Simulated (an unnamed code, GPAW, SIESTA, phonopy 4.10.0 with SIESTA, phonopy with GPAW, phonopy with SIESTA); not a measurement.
# YB6 (Pm-3m): modes at Γ in several programs, part 2 of 2

Aim: the zone-centre modes of YB6 (Pm-3m) from the forces on displaced atoms, in more than one program.

GPAW 26.7.0; DFT LDA, scalar-relativistic, plane waves, GPAW PAW setups (first level; the others are named where they enter).

So far. Step 2 (A probe with smearing): No gap opens on this mesh, so smearing is kept; the start stands at -6.3 GPa. Step 5 (Force constants by phonopy, GPAW LDA (own cell)): The lowest optical mode at Γ lies at 111 cm⁻¹.

The database entry behind the starting cell differs from later determinations by our own check (about 0.3 % long, ideal inner coordinate), so it need not match the best structure at ambient conditions.

## (6) The level's own cell, SIESTA LDA DZP

A level has its own equilibrium cell, which is sought here; levels that aren't relaxed below take the first one's cell. Strictly confined atomic orbitals (DZP) keep the basis small; forces then carry an error of the basis and a ripple from the real-space grid.

This step: DFT LDA, numerical atomic orbitals (DZP), PseudoDojo norm-conserving pseudopotentials converted to PSML (SIESTA 5.4.2).

Contents of relax.py:

```python
import os
import numpy as np
from ase.io import read, write
from ase.units import Rydberg
from ase.calculators.siesta import Siesta
from ase.calculators.siesta.parameters import Species
from ase.constraints import FixSymmetry
from ase.optimize import BFGS
from ase.filters import FrechetCellFilter

def calculator(label):
    return Siesta(label='siesta', directory=label, command='mpirun -n 4 siesta < PREFIX.fdf > PREFIX.out', xc='PW92', basis_set='DZP',
                  energy_shift=0.005 * Rydberg, mesh_cutoff=800 * Rydberg, spin='non-polarized', pseudo_path=os.path.abspath('pseudo'), symlink_pseudos=True,
                  species=[Species(symbol=e, basis_set='DZP', pseudopotential=e + '.psml') for e in ['Y', 'B']],
                  fdf_arguments={'kgrid.MonkhorstPack': ['10 0 0 0.0', '0 10 0 0.0', '0 0 10 0.0'], 'SCF.DM.Tolerance': 1e-6, 'MaxSCFIterations': 200, 'SCF.MustConverge': True,
                                 'ElectronicTemperature': '0.1 eV', 'SCF.Mixer.Weight': 0.2, 'SCF.Mixer.History': 8, 'Diag.ParallelOverK': True,
                                 'Grid.CellSampling': ['0.5 0.5 0.0', '0.5 0.0 0.5', '0.0 0.5 0.5']})

atoms = read('POSCAR')
atoms.set_constraint(FixSymmetry(atoms, symprec=1e-3))
atoms.calc = calculator('relax')
opt = BFGS(FrechetCellFilter(atoms), trajectory='relax.traj')
if not opt.run(fmax=0.002, steps=80):
    raise RuntimeError('relaxation not converged')
print('cell', atoms.cell.cellpar().round(4), 'volume per atom', round(atoms.get_volume() / len(atoms), 4))
```

Contents of POSCAR:

```
Y  B 
 1.0000000000000000
     4.0382572999999988    0.0000000000000000    0.0000000000000000
     0.0000000000000000    4.0382572999999988    0.0000000000000000
     0.0000000000000000    0.0000000000000000    4.0382572999999988
 Y   B  
   1   6
Direct
  0.0000000000000000  0.0000000000000000  0.0000000000000000
  0.1989531000000000  0.5000000000000000  0.5000000000000000
  0.5000000000000000  0.1989531000000000  0.5000000000000000
  0.8010469000000000  0.5000000000000000  0.5000000000000000
  0.5000000000000000  0.8010469000000000  0.5000000000000000
  0.5000000000000000  0.5000000000000000  0.1989531000000000
  0.5000000000000000  0.5000000000000000  0.8010469000000000
```

Command:

```console
$ python relax.py
```

Log:

```text
[clock times left out]
Step          Energy          fmax
BFGS:    0    -1595.936420        0.233717
BFGS:    1    -1595.940322        0.204243
BFGS:    2    -1595.942840        0.181714
BFGS:    3    -1595.954062        0.085926
BFGS:    4    -1595.954406        0.022733
BFGS:    5    -1595.954423        0.001021
cell [ 4.0666  4.0666  4.0666 90.     90.     90.    ] volume per atom 9.6073
```

Hardware: 4 MPI ranks of Intel Xeon Platinum 8559C (Emerald Rapids), shared host.

The steps of the relaxation:

```csv
step,energy less that of the first step (eV),largest force (eV/Å),volume (Å³)
1,0.0000,0.2325,65.85
2,-0.0039,0.0603,65.95
3,-0.0064,0.0905,66.08
4,-0.0176,0.0854,67.14
5,-0.0180,0.0226,67.25
6,-0.0180,0.0010,67.25
```

```csv
"conventional cell, symmetrised",before,after,change
a (Å),4.038,4.067,+0.7 %
b (Å),4.038,4.067,+0.7 %
c (Å),4.038,4.067,+0.7 %
volume (Å³/atom),9.41,9.61,+2.1 %
```

Final coordinates:

```
Y B
1.0
     4.06662    0.00000    0.00000
     0.00000    4.06662    0.00000
     0.00000    0.00000    4.06662
Y B
1 6
Cartesian
  0.0000 0.0000 0.0000
  0.8075 2.0333 2.0333
  2.0333 0.8075 2.0333
  3.2591 2.0333 2.0333
  2.0333 3.2591 2.0333
  2.0333 2.0333 0.8075
  2.0333 2.0333 3.2591
```

Worked out from the results:

* volume per atom: 9.607 Å³

Its volume is 2.1 % above that of the first level.

## (7) Forces on displaced atoms, SIESTA LDA DZP (own cell)

Contents of forces.py:

```python
import os
import numpy as np
from ase.io import read, write
from ase.units import Rydberg
from ase.calculators.siesta import Siesta
from ase.calculators.siesta.parameters import Species
from glob import glob

def calculator(label):
    return Siesta(label='siesta', directory=label, command='mpirun -n 4 siesta < PREFIX.fdf > PREFIX.out', xc='PW92', basis_set='DZP',
                  energy_shift=0.005 * Rydberg, mesh_cutoff=800 * Rydberg, spin='non-polarized', pseudo_path=os.path.abspath('pseudo'), symlink_pseudos=True,
                  species=[Species(symbol=e, basis_set='DZP', pseudopotential=e + '.psml') for e in ['Y', 'B']],
                  fdf_arguments={'kgrid.MonkhorstPack': ['10 0 0 0.0', '0 10 0 0.0', '0 0 10 0.0'], 'SCF.DM.Tolerance': 1e-6, 'MaxSCFIterations': 200, 'SCF.MustConverge': True,
                                 'ElectronicTemperature': '0.1 eV', 'SCF.Mixer.Weight': 0.2, 'SCF.Mixer.History': 8, 'Diag.ParallelOverK': True,
                                 'Grid.CellSampling': ['0.5 0.5 0.0', '0.5 0.0 0.5', '0.0 0.5 0.5']})

forces = []
for name in sorted(glob('POSCAR-*')):
    atoms = read(name, format='vasp')
    atoms.calc = calculator(name.replace('POSCAR', 'disp'))
    forces.append(atoms.get_forces())
    print(name, 'energy', round(atoms.get_potential_energy(), 6), 'eV  largest force', round(float(abs(forces[-1]).max()), 5), 'eV/A', flush=True)
np.save('forces.npy', np.array(forces))
```

Contents of POSCAR:

```
Y  B 
 1.0000000000000000
     4.0666174000000010    0.0000000000000000    0.0000000000000000
     0.0000000000000000    4.0666174000000010    0.0000000000000000
     0.0000000000000000    0.0000000000000000    4.0666174000000010
 Y   B  
   1   6
Direct
  0.0000000000000000  0.0000000000000000  0.0000000000000000
  0.1985663000000000  0.5000000000000000  0.5000000000000000
  0.5000000000000000  0.1985663000000000  0.5000000000000000
  0.8014337000000000  0.5000000000000000  0.5000000000000000
  0.5000000000000000  0.8014337000000000  0.5000000000000000
  0.5000000000000000  0.5000000000000000  0.1985663000000000
  0.5000000000000000  0.5000000000000000  0.8014337000000000
```

Contents of displace.py:

```python
import phonopy
from phonopy.interface.calculator import read_crystal_structure, write_supercells_with_displacements

cell, info = read_crystal_structure('POSCAR', interface_mode='vasp')
ph = phonopy.Phonopy(cell, supercell_matrix=[1, 1, 1], primitive_matrix='P')
ph.generate_displacements(distance=0.02)
write_supercells_with_displacements('vasp', ph.supercell, ph.supercells_with_displacements)
ph.save('phonopy_disp.yaml')
print(len(ph.supercells_with_displacements), 'displaced supercells of', len(ph.supercell), 'atoms')
```

Command:

```console
$ python displace.py
$ python forces.py
```

Log:

```text
POSCAR-001 energy -1595.927199 eV  largest force 0.00868 eV/A
POSCAR-002 energy -1595.92138 eV  largest force 0.64258 eV/A
POSCAR-003 energy -1595.921429 eV  largest force 0.64154 eV/A
```

Numbers from this step:

```yaml
net_force_left_over_by_displaced_cell: 3.00e-5, 1.00e-5, 0 eV/Å
```

The largest force components lie between 0.0087 and 0.64 eV/Å.

## (8) From forces to phonons, SIESTA LDA DZP (own cell)

Contents of phonons.py:

```python
import numpy as np
import phonopy

ph = phonopy.load('phonopy_disp.yaml', produce_fc=False, is_nac=False)
f = np.load('forces.npy')
ph.forces = f - f.mean(axis=1, keepdims=True)
ph.produce_force_constants()
ph.symmetrize_force_constants()
ph.run_qpoints([[0, 0, 0]])
print('THz', np.round(ph.qpoints.frequencies[0], 3))
ph.set_irreps([0, 0, 0], degeneracy_tolerance=0.05)
ph.show_irreps()
```

Command:

```console
$ python phonons.py
```

Log:

```text
THz [-0.    -0.     0.     1.647  1.647  1.647 15.405 15.405 15.405 15.624
 15.624 15.624 22.182 22.182 22.182 27.323 27.323 27.323 37.669 37.669
 42.97 ]

-------------------------------
  Irreducible representations
-------------------------------
q-point: [0. 0. 0.]
Point group: m-3m
Point group at q-point: m-3m

Original rotation matrices:

     1         2         3         4         5         6
 --------  --------  --------  --------  --------  --------
  1  0  0  -1  0  0   0 -1  0   0  1  0  -1  0  0   1  0  0
  0  1  0   0 -1  0   1  0  0  -1  0  0   0 -1  0   0  1  0
  0  0  1   0  0 -1   0  0  1   0  0 -1   0  0  1   0  0 -1

     7         8         9        10        11        12
 --------  --------  --------  --------  --------  --------
  0  1  0   0 -1  0   1  0  0  -1  0  0   0 -1  0   0  1  0
 -1  0  0   1  0  0   0 -1  0   0  1  0  -1  0  0   1  0  0
  0  0  1   0  0 -1   0  0 -1   0  0  1   0  0 -1   0  0  1

    13        14        15        16        17        18
 --------  --------  --------  --------  --------  --------
 -1  0  0   1  0  0   0  1  0   0 -1  0   0  0  1   0  0 -1
  0  1  0   0 -1  0   1  0  0  -1  0  0   1  0  0  -1  0  0
  0  0 -1   0  0  1   0  0 -1   0  0  1   0  1  0   0 -1  0

    19        20        21        22        23        24
 --------  --------  --------  --------  --------  --------
  0  0  1   0  0 -1   0  0  1   0  0 -1   0  0  1   0  0 -1
  0 -1  0   0  1  0  -1  0  0   1  0  0   0  1  0   0 -1  0
  1  0  0  -1  0  0   0 -1  0   0  1  0  -1  0  0   1  0  0

    25        26        27        28        29        30
 --------  --------  --------  --------  --------  --------
  0  0 -1   0  0  1   0  0 -1   0  0  1   0  0 -1   0  0  1
  1  0  0  -1  0  0   0 -1  0   0  1  0  -1  0  0   1  0  0
  0 -1  0   0  1  0  -1  0  0   1  0  0   0  1  0   0 -1  0

    31        32        33        34        35        36
 --------  --------  --------  --------  --------  --------
  0  0 -1   0  0  1   0  1  0   0 -1  0   1  0  0  -1  0  0
[...]
37        38        39        40        41        42
 --------  --------  --------  --------  --------  --------
[...]
43        44        45        46        47        48
 --------  --------  --------  --------  --------  --------
[...]
Transformation matrix:

 1.000  0.000  0.000
 0.000  1.000  0.000
 0.000  0.000  1.000

Rotation matrices after transformation matrix:

     E         i        C4        S4       C4^2       sgh
 --------  --------  --------  --------  --------  --------
[...]
C4        S4       C4^2       sgh       C2        sgd
 --------  --------  --------  --------  --------  --------
[...]
C4^2       sgh       C2        sgd       C3        S6
 --------  --------  --------  --------  --------  --------
[...]
C2        sgd       C3        S6        C4        S4
 --------  --------  --------  --------  --------  --------
[...]
C3        S6        C2        sgd       C3        S6
 --------  --------  --------  --------  --------  --------
[...]
C4        S4        C3        S6        C4        S4
 --------  --------  --------  --------  --------  --------
[...]
0  1  0   0 -1  0   0  0  1   0  0 -1   0  0  1   0  0 -1
  1  0  0  -1  0  0   1  0  0  -1  0  0   0 -1  0   0  1  0

    C3        S6        C2        sgd       C3        S6
 --------  --------  --------  --------  --------  --------
  0 -1  0   0  1  0  -1  0  0   1  0  0   0 -1  0   0  1  0
  0  0  1   0  0 -1   0  0  1   0  0 -1   0  0 -1   0  0  1
 -1  0  0   1  0  0   0  1  0   0 -1  0   1  0  0  -1  0  0

    C2        sgd       C3        S6        C4        S4
 --------  --------  --------  --------  --------  --------
 -1  0  0   1  0  0   0  1  0   0 -1  0   1  0  0  -1  0  0
  0  0 -1   0  0  1   0  0 -1   0  0  1   0  0 -1   0  0  1
  0 -1  0   0  1  0  -1  0  0   1  0  0   0  1  0   0 -1  0

Character table:

  1 (  -0.000): T1u
    ( 3,   0.0) ( 3, 180.0) ( 1,   0.0) ( 1, 180.0) ( 1, 180.0) ( 1,   0.0)
    ( 1,   0.0) ( 1, 180.0) ( 1, 180.0) ( 1,   0.0) ( 1, 180.0) ( 1,   0.0)
    ( 1, 180.0) ( 1,   0.0) ( 1, 180.0) ( 1,   0.0) ( 0,   0.0) ( 0,   0.0)
    ( 1, 180.0) ( 1,   0.0) ( 0,   0.0) ( 0,   0.0) ( 1,   0.0) ( 1, 180.0)
    ( 0,   0.0) ( 0,   0.0) ( 1, 180.0) ( 1,   0.0) ( 0,   0.0) ( 0,   0.0)
    ( 1,   0.0) ( 1, 180.0) ( 0,   0.0) ( 0,   0.0) ( 1,   0.0) ( 1, 180.0)
    ( 0,   0.0) ( 0,   0.0) ( 1, 180.0) ( 1,   0.0) ( 0,   0.0) ( 0,   0.0)
    ( 1, 180.0) ( 1,   0.0) ( 0,   0.0) ( 0,   0.0) ( 1,   0.0) ( 1, 180.0)

  4 (   1.647): T1u
    ( 3,   0.0) ( 3, 180.0) ( 1,   0.0) ( 1, 180.0) ( 1, 180.0) ( 1,   0.0)
    ( 1,   0.0) ( 1, 180.0) ( 1, 180.0) ( 1,   0.0) ( 1, 180.0) ( 1,   0.0)
    ( 1, 180.0) ( 1,   0.0) ( 1, 180.0) ( 1,   0.0) ( 0,   0.0) ( 0,   0.0)
    ( 1, 180.0) ( 1,   0.0) ( 0,   0.0) ( 0,   0.0) ( 1,   0.0) ( 1, 180.0)
    ( 0,   0.0) ( 0,   0.0) ( 1, 180.0) ( 1,   0.0) ( 0,   0.0) ( 0,   0.0)
    ( 1,   0.0) ( 1, 180.0) ( 0,   0.0) ( 0,   0.0) ( 1,   0.0) ( 1, 180.0)
    ( 0,   0.0) ( 0,   0.0) ( 1, 180.0) ( 1,   0.0) ( 0,   0.0) ( 0,   0.0)
    ( 1, 180.0) ( 1,   0.0) ( 0,   0.0) ( 0,   0.0) ( 1,   0.0) ( 1, 180.0)

  7 (  15.405): T2u
[...]
10 (  15.624): T1g
[...]
13 (  22.182): T2g
[...]
16 (  27.323): T1u
[...]
19 (  37.669): Eg
[...]
21 (  42.970): A1g
    ( 1,   0.0) ( 1,   0.0) ( 1,   0.0) ( 1,   0.0) ( 1,   0.0) ( 1,   0.0)
    ( 1,   0.0) ( 1,   0.0) ( 1,   0.0) ( 1,   0.0) ( 1,   0.0) ( 1,   0.0)
    ( 1,   0.0) ( 1,   0.0) ( 1,   0.0) ( 1,   0.0) ( 1,   0.0) ( 1,   0.0)
    ( 1,   0.0) ( 1,   0.0) ( 1,   0.0) ( 1,   0.0) ( 1,   0.0) ( 1,   0.0)
    ( 1,   0.0) ( 1,   0.0) ( 1,   0.0) ( 1,   0.0) ( 1,   0.0) ( 1,   0.0)
    ( 1,   0.0) ( 1,   0.0) ( 1,   0.0) ( 1,   0.0) ( 1,   0.0) ( 1,   0.0)
    ( 1,   0.0) ( 1,   0.0) ( 1,   0.0) ( 1,   0.0) ( 1,   0.0) ( 1,   0.0)
    ( 1,   0.0) ( 1,   0.0) ( 1,   0.0) ( 1,   0.0) ( 1,   0.0) ( 1,   0.0)
```

Worked out from the results:

```
highest optical zone-centre mode (no LO-TO term) : 1433 cm⁻¹
lowest optical zone-centre mode                  : 54.93 cm⁻¹
```

No LO-TO term; unit eigenvectors of the mass-weighted matrix. Modes at Γ, with each element's share of the kinetic energy:

```csv
mode,frequency (cm⁻¹),symmetry,Y %,B %
1,0.0,T1u,58,42
2,0.0,T1u,58,42
3,0.0,T1u,58,42
4,54.9,T1u,42,58
5,54.9,T1u,42,58
6,54.9,T1u,42,58
7,513.9,T2u,0,100
8,513.9,T2u,0,100
9,513.9,T2u,0,100
10,521.2,T1g,0,100
11,521.2,T1g,0,100
12,521.2,T1g,0,100
13,739.9,T2g,0,100
14,739.9,T2g,0,100
15,739.9,T2g,0,100
16,911.4,T1u,0,100
17,911.4,T1u,0,100
18,911.4,T1u,0,100
19,1256.5,Eg,0,100
20,1256.5,Eg,0,100
21,1433.3,A1g,0,100
```

Displacements in mode 6 (54.9 cm⁻¹), the largest set to 1:
```
Y1  -0.07  0.18  0.71
B2   0.10 -0.24 -0.97
B3   0.09 -0.25 -0.97
B4   0.10 -0.24 -0.97
B5   0.09 -0.25 -0.97
B6   0.09 -0.24 -1.00
B7   0.09 -0.24 -1.00
```

Displacements in mode 18 (911.4 cm⁻¹), the largest set to 1:
```
Y1   0.00  0.00  0.01
B2  -0.01 -0.04 -0.51
B3   0.00  0.09 -0.51
B4  -0.01 -0.04 -0.51
B5   0.00  0.09 -0.51
B6   0.00 -0.04  1.00
B7   0.00 -0.04  1.00
```

The highest optical mode goes from 1396 cm⁻¹ in the first level to 1433 cm⁻¹, in a cell 2.1 % larger.

## (9) The two compared: GPAW LDA 600 (own cell) and SIESTA LDA DZP (own cell)

Both runs label their modes, so like is set beside like.

Numbers from this step:

* root-mean-square difference: 30.44 cm⁻¹
* largest difference: 55.9 cm⁻¹

The 12 of 18 modes that differ most. Frequencies side by side:

```csv
q (reciprocal lattice),mode,GPAW LDA 600 (own cell) (cm⁻¹),SIESTA LDA DZP (own cell) (cm⁻¹)
0 0 0,4,110.8,54.9
0 0 0,5,110.8,54.9
0 0 0,6,110.8,54.9
0 0 0,7,533.9,513.9
0 0 0,8,533.9,513.9
0 0 0,9,533.9,513.9
0 0 0,10,555.9,521.2
0 0 0,11,555.9,521.2
0 0 0,12,555.9,521.2
0 0 0,19,1236,1256
0 0 0,20,1236,1256
0 0 0,21,1396,1433
```

The largest difference on the solved modes is 55.9 cm⁻¹, 4.0 % of the first level's highest frequency, on a mode that goes from 111 to 55 cm⁻¹.

## (10) All levels side by side

Results are set side by side.

Optical modes at the zone centre, no LO-TO term. Levels:

```csv
level,volume (Å³/atom),highest (cm⁻¹),median (cm⁻¹),lowest optical (cm⁻¹),imaginary modes
GPAW LDA 600 (own cell),9.408,1396,648.3,110.8,0
SIESTA LDA DZP (own cell),9.607,1433,630.5,54.9,0
```

The highest mode spans 1395.9 to 1433.3 cm⁻¹ over the rows.

## (11) Results

```yaml
space_group_after_relaxation: Pm-3m
highest_and_lowest_optical_mode_gpaw_lda_600_own_cell: 1396 and 111 cm⁻¹
highest_and_lowest_optical_mode_siesta_lda_dzp_own_cell: 1433 and 55 cm⁻¹
highest_optical_zone_centre_mode_no_lo_to_term_first_level: 1396 cm⁻¹
```

In words: With GPAW LDA the optical modes of YB6 at the zone centre run from 111 to 1396 cm⁻¹, so it is stable at Γ. Each in its own relaxed cell, SIESTA LDA DZP misses GPAW LDA 600 by 2.2 % of its highest frequency (root mean square). No row of the table has an imaginary mode at the zone centre; other wavevectors were not solved. These are harmonic frequencies at zero temperature: anharmonic shifts and linewidths and thermal expansion are left out. In a metal the frequencies hang on the k mesh and the smearing, most of all near Kohn anomalies. The runs are without spin polarisation, although the cell has an odd electron count or an open d or f shell, so a magnetic state was not tested. The electrons are smeared by 0.1 eV in the forces, which acts like an electron temperature; in a metal or semimetal, modes can move by several per cent with it and with the k mesh.

[Host names and launcher messages were left out of these logs when they were recorded.]

[Logs are printed without paths, hosts, clocks, repeated set-up lines and the standing remarks that a program may print on its own settings, such as how far it seeks lower states.]

[Hosts, paths, dates, database ids (printed as entryN), source tags and the programs' standing remarks are cut or masked in the printed files.]
